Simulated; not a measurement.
# Quasiparticle gap of ReSe2 (layers cut from the bulk crystal)

Aim: the quasiparticle gap of ReSe2 (layers cut from the bulk crystal), starting from PBEsol.

Main program and level: unnamed code; PBEsol, then G0W0 on it, plane waves, PAW.

## 1. The starting structure

The cell holds 12 atoms: 8 Se and 4 Re. Its edges and angles: a = 6.517 Å, b = 6.706 Å, c = 30.800 Å, α = 90.0°, β = 90.0°, γ = 119.8°. It derives from ReSe2. Vacuum lies along c.

The structure was relaxed with PBEsol-D3(BJ). The runs that relaxed it are not among those shown. Spin-orbit coupling is left out unless a step names it. The Coulomb interaction is cut off across the vacuum.

## 2. Bands along the symmetry lines

Levels along a band path, at the cheap level, show where the edges lie and whether the meshes to come will hold them.

This step: DFT, PBEsol, plane waves, PAW; PAW set soft_1.

Input file input.yaml:

```yaml
crystal:
  lattice:
    - [6.5168608899, -0.0687736726, 0.0]
    - [-3.2676615932, 5.8562068864, 0.0]
    - [0.0, 0.0, 30.8]
  atoms:
    - { symbol: Se, position: [0.9771816701, 0.3358341485, 0.445517196] }
    - { symbol: Se, position: [0.4865001905, 0.3878911192, 0.4386807865] }
    - { symbol: Se, position: [0.9872324562, 0.8465775793, 0.4594047552] }
    - { symbol: Se, position: [0.4805923478, 0.8814252825, 0.4536492854] }
    - { symbol: Re, position: [0.2021173185, 0.234041881, 0.4993166992] }
    - { symbol: Re, position: [0.6500650875, 0.2616883945, 0.497913531] }
    - { symbol: Re, position: [0.1481542775, 0.6246665988, 0.502086469] }
    - { symbol: Re, position: [0.5961020465, 0.6523131123, 0.5006833008] }
    - { symbol: Se, position: [0.8109869088, 0.039777414, 0.5405952448] }
    - { symbol: Se, position: [0.3176270172, 0.0049297109, 0.5463507146] }
    - { symbol: Se, position: [0.3117191745, 0.4984638741, 0.5613192135] }
    - { symbol: Se, position: [0.8210376949, 0.5505208449, 0.554482804] }
  periodic: [true, true, false]
kpoints:
  mp_grid: { grid: [4, 4, 1] }
  band_path:
    path:
      - [0, 0, 0]
      - [0.5, 0, 0]
      - [0.3333333333333, 0.3333333333333, 0]
      - [0, 0, 0]
    npoints: 10
hamiltonian:
  xc: pbesol
  pseudopotentials: { kind: paw, paw: { folder: soft_1 }, xc_functional: pbe }
scf:
  occupations: { method: fermi_dirac, width: 0.02 }
  n_extra_bands: 8
output:
  eigenvalues: true
  write_density: true
  write_potential: true
  elf: true
  volumetric_format: npy
```

The run is started by

```
> dft run input.yaml --threads 4 --pin off --max-ram 17510MiB --backend cpu --events-out ev --progress --plain --runs-dir out
```

Numbers of over 12 decimals in the logs are rounded to 6 here.

Log:

```text
scf.n_extra_bands = 8 over 94 filled bands (N_el = 188.0): the run solves 102 bands
Engine: dft, aarch64-unknown-linux-gnu
Pseudopotentials: kind: paw
Pseudopotential: Se, paw, valence charge 16, recommended cutoff 420 eV (normal), soft_1/Se.paw
Pseudopotential: Re, paw, valence charge 15, recommended cutoff 420 eV (normal), soft_1/Re.paw
Functional definition: PBEsol
  exchange = pbesol_x
  correlation = pbesol_c
Crystal: 12 atoms, lattice volume = 1168.532 Å³
Basis set: ecut = 420 eV, 22787 PW (Γ)
Bands: 102, of which v1, the nominal top of the filled ones, is band 94 counted from 1 (93 counted from 0)
Symmetry: 2 space group operations
Space group: P-1 (ITA 2), of the structure as read, at distance tolerance 1.1e-4 Å
k-points: 10 of 16
Non-local potential: Se, projectors of the file, l = 0: 2, l = 1: 2, l = 2: 3, l = 3: 1
Non-local potential: Re, projectors of the file, l = 0: 3, l = 1: 2, l = 2: 2, l = 3: 1
PAW form: soft (Blöchl's): semilocal exchange-correlation on the pseudo side does not see the compensation charge
PAW frozen core: Se, regenerated for the run's functional, and the local potential with it (the file was generated under x = pbe(κ = 0.804, μ = 0.219515), c = pbe(β = 0.066725))
PAW frozen core: Re, regenerated for the run's functional, and the local potential with it (the file was generated under x = pbe(κ = 0.804, μ = 0.219515), c = pbe(β = 0.066725))
PAW one-centre angular grid: Se, 590 points (default); XC on 64 Gauss nodes
PAW one-centre angular grid: Re, 590 points (default); XC on 64 Gauss nodes
Initial density: superposition of atomic densities (neutral atoms: chi_scale 0, normalization atom)
Initial wavefunctions: pseudopotential atomic-orbital guess
Functional: x = pbesol(κ = 0.804, μ = 0.123457), c = pbesol(β = 0.046)
SCF iter   1: F=—  HF=-86353.826932 eV  |F-HF|=—  |Δ(HF+E_count)|=         —  Δρ=1.65e-2  dr2=7.15e0  ethr=3.10e-3  ⟨swp⟩=11.8  Hψ=5344  notcnv=0
preconditioner: auto → Resta (q_TF=auto, 2.012 Å⁻¹)  ε∞=2.6  [insulator: Δε(μ)=1.463 eV  Ē_g=7.489 eV  σ=0.020 eV  W_gap=1.00  n_scr=158 (ndim 8)  ℏωp=9.5 eV  f_vac=0.771  D(μ)=0.00/eV (n_scr^D=0)  ε∞_Penn≈2.6  vacuum switching on, ρ_ref=4.1e-3 e/Å³]
SCF iter   2: F=—  HF=-86352.574470 eV  |F-HF|=—  |Δ(HF+E_count)|=    1.25e0  Δρ=1.25e-2  dr2=2.59e0  ethr=3.10e-3  ⟨swp⟩=4.0  Hψ=2039  notcnv=0  defer=24
SCF iter   3: F=—  HF=-86352.310618 eV  |F-HF|=—  |Δ(HF+E_count)|=   2.64e-1  Δρ=6.56e-3  dr2=1.44e0  ethr=1.38e-3  ⟨swp⟩=5.6  Hψ=1921  notcnv=0  defer=26
SCF iter   4: F=—  HF=-86352.104057 eV  |F-HF|=—  |Δ(HF+E_count)|=   2.07e-1  Δρ=2.53e-3  dr2=1.29e-1  ethr=7.64e-4  ⟨swp⟩=3.2  Hψ=1738  notcnv=0  defer=24
SCF iter   5: F=—  HF=-86352.090953 eV  |F-HF|=—  |Δ(HF+E_count)|=   1.31e-2  Δρ=1.43e-3  dr2=4.32e-2  ethr=6.88e-5  ⟨swp⟩=4.6  Hψ=2124  notcnv=0  defer=22
SCF iter   6: F=—  HF=-86352.089351 eV  |F-HF|=—  |Δ(HF+E_count)|=   1.60e-3  Δρ=6.33e-4  dr2=7.89e-3  ethr=2.30e-5  ⟨swp⟩=2.3  Hψ=1242  notcnv=0  defer=22
SCF iter   7: F=—  HF=-86352.090560 eV  |F-HF|=—  |Δ(HF+E_count)|=   1.21e-3  Δρ=1.41e-4  dr2=2.52e-4  ethr=4.20e-6  ⟨swp⟩=3.2  Hψ=1889  notcnv=0  defer=22
SCF iter   8: F=—  HF=-86352.090847 eV  |F-HF|=—  |Δ(HF+E_count)|=   2.87e-4  Δρ=5.78e-5  dr2=8.38e-5  ethr=1.34e-7  ⟨swp⟩=3.1  Hψ=2259  notcnv=0  defer=22
SCF iter   9: F=—  HF=-86352.090836 eV  |F-HF|=—  |Δ(HF+E_count)|=   1.13e-5  Δρ=2.54e-5  dr2=2.01e-5  ethr=4.46e-8  ⟨swp⟩=3.0  Hψ=1725  notcnv=0  defer=22
SCF iter  10: F=—  HF=-86352.090834 eV  |F-HF|=—  |Δ(HF+E_count)|=   1.30e-6  Δρ=4.40e-6  dr2=5.61e-7  ethr=1.07e-8  ⟨swp⟩=3.2  Hψ=1664  notcnv=0  defer=22
SCF iter  11: F=—  HF=-86352.090834 eV  |F-HF|=—  |Δ(HF+E_count)|=   1.94e-7  Δρ=2.85e-6  dr2=2.78e-7  ethr=5.32e-11  ⟨swp⟩=17.8  Hψ=4695  notcnv=0
SCF iter  12: F=—  HF=-86352.090834 eV  |F-HF|=—  |Δ(HF+E_count)|=   1.80e-8  Δρ=1.78e-6  dr2=1.16e-7  ethr=1.48e-10  ⟨swp⟩=2.0  Hψ=1286  notcnv=0
SCF iter  13: F=-86352.090834 eV  HF=-86352.090834 eV  |F-HF|=1.51e-8  |Δ(HF+E_count)|=   3.90e-9  Δρ=8.24e-7  dr2=2.06e-8  ethr=5.32e-11  ⟨swp⟩=3.0  Hψ=2211  notcnv=0
SCF 1 converged in 13 iterations: F = -86352.090834 eV  dr2 = 2.06e-8
  greatest PAW one-centre occupation: 1.000 electrons in one spin orbital (limit 2), on the Se atom at site 10 (counted from 0), in its partial waves of l = 2
NSCF: frozen V_eff on 31 k-points
WARN: The output density's exchange-correlation potential varies sharply where the density is thin. Do not read a vacuum level from v_tot or v_xc, or from such a field of the output density. On a cell that repeats whose density bears no net charge and no dipole along the vacuum's axis use v_es (v_loc + v_h of the components); under efield.dipole_correction with no amplitude use v_es + v_field, which holds any externa [...]
SCF converged after 13 iterations
Free energy (F): -86352.090834 eV
Harris-Foulkes:  -86352.090834 eV  (|F-HF|=1.51e-8)
Internal energy: -86352.090834 eV  (E = F + TS)
E sigma→0 (E₀):  -86352.090834 eV
Fermi energy:    -4.441500 eV
--- Per-component energies (eV) ---
  E_band       = -6822.503438
  E_kinetic    = 2987.608151
  E_local      = -538493.913110  (includes V_loc(G=0)·N_el)
  E_nonlocal   = -2486.519048
  E_hartree    = 267592.795717
  E_xc         = -2095.612316
  E_vxc        = -1885.598712  (∫ρ·V_xc dr)
  E_paw        = -50995.994381  (= ΣΔE_a)
  E_vpaw       = -2129.660512  (= ΣTr[D̂ρ^β])
  E_aug_tail   = -0.002718  (compensation charges beyond the density's cutoff)
  E_ewald      = 237130.545951
  E_core_change = 9.000921  (= ΣΔE_core)
  E_smearing   = -0.000000  (= −TS)
  E_closure    = -0.000000  (closes the sum)
  Σ components = -86352.090834   (vs F -86352.090834, Δ=0.00e0)
--- Band table (eV; the first three rows and the last of 10) ---
  k-point 0: bands = [... 90 lower, -5.5582, -5.5538, -5.1505, -5.1014, -3.7783, -3.1952, -3.0546, -2.9867, ... 4 higher]
  k-point 1: bands = [... 90 lower, -5.8528, -5.7900, -5.3090, -5.1383, -3.7569, -3.2857, -3.1619, -3.0272, ... 4 higher]
  k-point 2: bands = [... 90 lower, -6.0543, -5.8770, -5.5518, -5.1781, -3.7087, -3.4379, -3.2736, -3.1962, ... 4 higher]
  k-point 9: bands = [... 90 lower, -6.0135, -5.9302, -5.6163, -5.5686, -3.6166, -3.3437, -3.2951, -3.1560, ... 4 higher]
```

The job ended after 68 s (4 threads of Arm Neoverse V2, shared host; peak memory 3.8 GiB; 4.4 min of CPU time).

The column dr2 measures how far the density is from self-consistency, as an energy; F and HF (Harris–Foulkes) agree once it is small.

This step gave:

```
filled bands                    : 94
gap                             : 1.292 eV
valence top at                  : k = (0.100, 0.000, 0.000)
conduction bottom at            : Γ
least direct gap                : 1.315 eV
cell height                     : 30.80 Å
thickness between outer atoms   : 3.777 Å
ionisation potential (top face) : 5.070 eV
electron affinity (top face)    : 3.778 eV
```

The gap is indirect, with the least direct gap 0.02 eV higher.

The electronic bands at the labelled points (eV, zero at the top of the highest nominally filled band):

```tsv
point	band 91	band 92	band 93	band 94	band 95	band 96	band 97	band 98
Γ	-0.49	-0.48	-0.08	-0.03	1.29	1.87	2.02	2.08
halfway	-0.73	-0.65	-0.58	-0.11	1.43	1.65	1.88	1.91
M	-0.77	-0.69	-0.65	-0.39	1.53	1.58	1.59	1.72
halfway	-0.84	-0.71	-0.55	-0.51	1.41	1.47	1.68	1.88
K	-0.98	-0.69	-0.58	-0.50	1.37	1.47	1.77	1.95
halfway	-0.72	-0.63	-0.44	-0.17	1.37	1.73	1.76	1.95
Γ	-0.49	-0.48	-0.08	-0.03	1.29	1.87	2.02	2.08
```

ELF in the ca plane at fractional y = 0.234, with atoms of Re within 0.2 Å of it. It is the smooth field of the valence electrons, not physical close to the nuclei.

Ten even steps from '0' (0.00) to '9' (0.86), each cell a mean:
```
00000000014799987863124555320000000000000000
00000000014799987763135566531000000000000000
00000000002589988863235655320000000000000000
00000000000245677743433432100000000000000000
00000000000001234347763221000000000000000000
00000000000000112367685221000000000000000000
00000000000011233368785221000000000000000000
00000000001245666446753232100000000000000000
00000000012578887533432333210000000000000000
00000000014689887644544433210000000000000000
00000000013689888633432332100000000000000000
00000000002467887535652222100000000000000000
00000000000134555357775332110000000000000000
00000000000000123367576333211000000000000000
00000000000001234347774222211000000000000000
00000000000135677644542221100000000000000000
00000000002589999863224442100000000000000000
```
Columns run along c (16.0 Å, from fractional 0.26 to 0.78 of the cell), rows up along a (6.5 Å). Atoms in or near the plane, at fractional coordinates: Re at (0.50, 0.20), Re at (0.50, 0.65).

Electrostatic potential energy in the ca plane at fractional y = 0.234, with atoms of Re within 0.2 Å of it. With pseudopotentials it is smooth inside the atoms' cores, unlike the true potential.

Values in eV, 9 rows by 16 columns, each cell a mean:
```
  0   0   0   0   0  -1 -15 -23  -6  -5  -6  -1   0   0   0   0
  0   0   0   0   0  -1  -8 -15 -11  -8  -4  -1   0   0   0   0
  0   0   0   0   0   0  -2  -7 -45 -33  -3   0   0   0   0   0
  0   0   0   0   0  -1  -2  -9 -50 -38  -3   0   0   0   0   0
  0   0   0   0   0  -1  -8 -10 -19 -13  -4  -1   0   0   0   0
  0   0   0   0   0  -1 -11 -12 -13 -10  -3  -1   0   0   0   0
  0   0   0   0   0  -1  -3  -8 -47 -38  -4  -1   0   0   0   0
  0   0   0   0   0   0  -2  -7 -48 -39  -4  -1   0   0   0   0
  0   0   0   0   0  -1  -7 -14 -17 -12  -3  -1   0   0   0   0
```
Columns run along c (16.0 Å, from fractional 0.22 to 0.74 of the cell; values clipped at the 3rd and 97th percentile), rows up along a (6.5 Å). Atoms in or near the plane, at fractional coordinates: Re at (0.50, 0.20), Re at (0.50, 0.65).

## 3. One-shot GW

Now the one-shot GW correction: screening in the RPA, then the self-energy of the levels asked for. This step takes PAW set soft_1 files.

This step: G0W0 on PBEsol, plane waves, PAW; PAW set soft_1.

Edit input.yaml of step 2 so:

```diff
@@ -20,10 +20,3 @@
 kpoints:
-  mp_grid: { grid: [4, 4, 1] }
-  band_path:
-    path:
-      - [0, 0, 0]
-      - [0.5, 0, 0]
-      - [0.3333333333333, 0.3333333333333, 0]
-      - [0, 0, 0]
-    npoints: 10
+  mp_grid: { grid: [2, 2, 1] }
 hamiltonian:
@@ -32,9 +25,9 @@
 scf:
-  occupations: { method: fermi_dirac, width: 0.02 }
-  n_extra_bands: 8
-output:
-  eigenvalues: true
-  write_density: true
-  write_potential: true
-  elf: true
-  volumetric_format: npy
+  occupations: { method: fixed }
+  convergence: { dr2_threshold: 1.0e-10 }
+gw:
+  n_empty_bands: 938
+  ecut_chi: 50.0
+  qp_bands: [v4, c4]
+  qp_kpoints: band_edges
+  screening: { model: contour_deformation }
```

Log:

```text
[...]
Crystal: 12 atoms, lattice volume = 1168.532 Å³
Basis set: ecut = 420 eV, 22787 PW (Γ)
Bands: 113, of which v1, the nominal top of the filled ones, is band 94 counted from 1 (93 counted from 0)
[... 1 set-up line as in the run before ...]
[...]
k-points: 4
[...]
SCF iter   1: F=—  HF=-86353.722678 eV  |F-HF|=—  |Δ(HF+E_count)|=         —  Δρ=1.65e-2  dr2=7.26e0  ethr=3.10e-3  ⟨swp⟩=7.0  Hψ=1799  notcnv=0  defer=60
[...]
SCF iter  16: F=-86351.989511 eV  HF=-86351.989511 eV  |F-HF|=3.49e-10  |Δ(HF+E_count)|=    0.00e0  Δρ=1.77e-8  dr2=6.00e-12  ethr=1.00e-12  ⟨swp⟩=2.8  Hψ=807  notcnv=0
SCF 1 converged in 16 iterations: F = -86351.989511 eV  dr2 = 6.00e-12
[...]
NSCF: frozen V_eff on 4 k-points
G₀W₀ screening: q 1/4
[... further progress lines ...]
[...]
SCF converged after 16 iterations
Free energy (F): -86351.989511 eV
[...]
Internal energy: -86351.989511 eV  (E = F + TS)
E sigma→0 (E₀):  -86351.989511 eV
Fermi energy:    -5.070619 eV
[...]
--- Band table (eV) ---
  k-point 0: bands = [... 90 lower, -5.5298, -5.5260, -5.1224, -5.0706, -3.7529, -3.1648, -3.0237, -2.9575, ... 15 higher]
  k-point 1: bands = [... 90 lower, -6.0282, -5.8534, -5.5215, -5.1483, -3.6811, -3.4091, -3.2456, -3.1614, ... 15 higher]
  k-point 2: bands = [... 90 lower, -5.8165, -5.7369, -5.6973, -5.4298, -3.5143, -3.4594, -3.4479, -3.3209, ... 15 higher]
  k-point 3: bands = [... 90 lower, -5.9847, -5.9016, -5.5963, -5.5393, -3.5861, -3.3164, -3.2619, -3.1264, ... 15 higher]
  ° read free of the cell's end (the report's vacuum.weakly_bound_levels)
--- G₀W₀: contour deformation, 7 samples at zero and on the imaginary axis and 1 off it, 4 q-points, 938 empty bands' worth ---
  eigenvalues of the whole cell's RPA ε∞ on this k-mesh (on a slab, of 1 + 4πα/V) = 1.1708, 3.9617, 4.3772; static W/v taken at q = 0 is 0.448131
  gw.qp_kpoints: band_edges: 4 of 4 stored k-points solved, in 1 pass; an edge of the gap read off the rows below is read off those points alone
    ik  band        ε_KS         Σx   Σc(E_QP)       V_xc       Z   E_QP_lin       E_QP  E_QP is
     0    91     -5.5298   -19.3432     1.9162   -17.4295  0.7320    -5.5273    -5.5273  root
     0    92     -5.5260   -21.7500     1.7172   -20.1987  0.7250    -5.3608    -5.3601  root
     0    93     -5.1224   -20.8264     1.8211   -19.1294  0.7334    -4.9988    -4.9984  root
     0    94     -5.0706   -21.3390     1.5686   -19.9334  0.7283    -4.9083    -4.9076  root
     0    95     -3.7529   -15.0588    -2.8872   -18.7130  0.7343    -2.9630    -2.9858  root
     0    96     -3.1648   -15.1666    -3.2050   -19.1768  0.7316    -2.3314    -2.3595  root
     0    97     -3.0237   -16.5905    -3.3269   -20.7847  0.7228    -2.1179    -2.1564  root
     0    98     -2.9575   -15.7233    -3.4239   -19.9680  0.7237    -2.1032    -2.1367  root
     1    91     -6.0282   -19.6192     1.9721   -17.6667  0.7267    -6.0087    -6.0087  root
     1    92     -5.8534   -19.0865     2.0022   -17.0418  0.7249    -5.8960    -5.8959  root
     1    93     -5.5215   -21.4069     1.7882   -19.7785  0.7221    -5.3624    -5.3617  root
     1    94     -5.1483   -21.1348     1.7560   -19.5277  0.7305    -5.0001    -4.9995  root
     1    95     -3.6811   -15.0615    -3.0473   -18.8686  0.7321    -2.8986    -2.9214  root
     1    96     -3.4091   -14.9911    -3.2763   -19.0545  0.7328    -2.5960    -2.6219  root
     1    97     -3.2456   -15.6106    -3.5732   -20.0674  0.7342    -2.3262    -2.3621  root
     1    98     -3.1614   -17.3598    -3.2438   -21.4860  0.7232    -2.2415    -2.2789  root
     2    91     -5.8165   -20.3253     2.0160   -18.3598  0.7203    -5.7661    -5.7660  root
     2    92     -5.7369   -18.9475     1.9625   -16.9459  0.7285    -5.7760    -5.7760  root
     2    93     -5.6973   -20.3799     2.0196   -18.3968  0.7257    -5.6609    -5.6608  root
     2    94     -5.4298   -20.1054     1.8741   -18.3008  0.7292    -5.3605    -5.3603  root
     2    95     -3.5143   -15.8292    -3.0642   -19.6956  0.7300    -2.6856    -2.7122  root
     2    96     -3.4594   -15.5003    -3.4418   -19.7793  0.7321    -2.5919    -2.6222  root
     2    97     -3.4479   -15.4232    -3.1831   -19.4019  0.7307    -2.6256    -2.6523  root
     2    98     -3.3209   -16.5407    -3.3351   -20.7563  0.7295    -2.4052    -2.4405  root
     3    91     -5.9847   -20.5167     2.0099   -18.5744  0.7200    -5.9173    -5.9171  root
     3    92     -5.9016   -19.9802     1.9731   -18.0403  0.7273    -5.8684    -5.8684  root
     3    93     -5.5963   -18.7131     2.0259   -16.6212  0.7301    -5.6624    -5.6622  root
     3    94     -5.5393   -21.0885     1.9182   -19.2809  0.7258    -5.4290    -5.4287  root
     3    95     -3.5861   -15.6696    -3.4047   -19.9328  0.7344    -2.6957    -2.7277  root
     3    96     -3.3164   -14.6947    -3.2785   -18.7478  0.7332    -2.5164    -2.5417  root
     3    97     -3.2619   -16.2806    -3.3239   -20.4588  0.7268    -2.3737    -2.4076  root
     3    98     -3.1264   -15.7832    -3.2781   -19.8812  0.7300    -2.2752    -2.3065  root
```

It took 15 min on 4 threads; peak memory 13 GiB; 58 min of CPU time.

Numbers from this step:

```
bands summed                                 : 1032
plane waves in the screening matrix          : 931
q-points in the mesh                         : 4
G0W0 gap on the mesh                         : 1.922 eV
k of the valence top                         : 0, 0, 0
k of the conduction bottom                   : 0, 0, 0
starting gap on the mesh                     : 1.318 eV
Z at the valence top                         : 0.7283
Z at the conduction bottom                   : 0.7343
least direct G0W0 gap on the computed points : 1.922 eV
```

The gap on the mesh goes from 1.32 eV to 1.92 eV, a correction of +0.60 eV. Between the two edge states, bare exchange in place of the xc potential would open the gap by 5.06 eV, and correlation takes back 4.46 eV. The start differs from the 1.29 eV found before because this mesh misses an edge.

Limits: finite bands, cutoff and mesh; coarse mesh for a sheet; no spin polarisation; d states lean on the start; no spin-orbit coupling. v1 is the top filled band, c1 the lowest empty one. The levels before and after the correction (eV, zero at the valence-band top of each column):

```tsv
	conduction bottom	valence top
Kohn-Sham	1.32	0.00
G0W0	1.92	0.00
```

```tsv
	level	occupation	energy (eV)
Kohn-Sham	Γ v4	2	-0.459
Kohn-Sham	Γ v3	2	-0.455
Kohn-Sham	Γ v2	2	-0.052
Kohn-Sham	Γ v1	2	0.000
Kohn-Sham	Γ c1	0	1.318
Kohn-Sham	Γ c2	0	1.906
Kohn-Sham	Γ c3	0	2.047
Kohn-Sham	Γ c4	0	2.113
G0W0	Γ v4	2	-0.620
G0W0	Γ v3	2	-0.452
G0W0	Γ v2	2	-0.091
G0W0	Γ v1	2	0.000
G0W0	Γ c1	0	1.922
G0W0	Γ c2	0	2.548
G0W0	Γ c3	0	2.751
G0W0	Γ c4	0	2.771
```

How the two edges are built up, in eV (the quasiparticle level is the starting level plus Σx plus Σc less Vxc):

```tsv
run	edge	start	Σx	Σc	Vxc	Z	QP
G0W0	valence top	-5.07	-21.34	1.57	-19.93	0.73	-4.91
G0W0	conduction bottom	-3.75	-15.06	-2.89	-18.71	0.73	-2.99
```

The mesh misses an edge: the PBEsol gap is 1.32 eV on it and 1.29 eV over path and its own mesh together. Taking the shift of +0.60 eV as rigid gives 1.90 eV for the zone.

## 4. Results

```
PBEsol gap                           : 1.29 eV, indirect (only 23 meV under the direct gap)
G0W0 gap on the mesh                 : 1.92 eV, from k = Γ to k = Γ
G0W0 gap over the zone (rigid shift) : 1.90 eV
GW settings                          : 2×2×1 mesh, 938 empty bands, screening to 50 eV, PAW set soft_1 files
known limits                         : not at the basis limit; coarse mesh for a sheet; no spin polarisation; d states lean on the start; no spin-orbit coupling
```

**Reading.** G0W0 changes the gap by +0.60 eV, from 1.32 eV to 1.92 eV on the mesh: the valence edge shifts by +0.16 eV and the conduction edge by +0.77 eV on the run's own scale; in a sheet such absolute shifts are far from their band limit. Z is 0.73 and 0.73 at the edges, as usual for well-defined quasiparticles. The GW step took 15 min, about 13 times the 68 s of the PBEsol step. The run is at finite bands, cutoff and mesh; with a second rung (487 bands and 28 eV gave 1.86 eV, 1032 bands and 50 eV 1.92 eV), a line in one over the bands estimates the limit at 1.98 eV on this mesh. The mesh in the plane is coarse for a sheet; gap and any exciton binding can still move on denser ones. The runs have no spin polarisation. For a closed low-spin shell that is the natural state; where a d or f shell is open it is a constraint, and the gap is then not the crystal's own. With d states at the gap, one-shot GW leans hard on its start. The many-body steps are scalar-relativistic: spin-orbit coupling is not in them.

[Paths, hosts, dates, memory and timing lines, banners, echoed tables and standing remarks are left out of the program output.]

[Logs are printed without paths, hosts, clocks, repeated set-up lines and the standing remarks that a program may print on its own settings, such as how far it seeks lower states.]

[Runs of the session that timed out or met a known fault of the program may be left out.]

[Cells called generated may have been cut or substituted from an entry of the Crystallography Open Database or the Materials Project.]

[Hosts, paths, dates, database ids (printed as entryN), source tags and the programs' standing remarks are cut or masked in the printed files.]
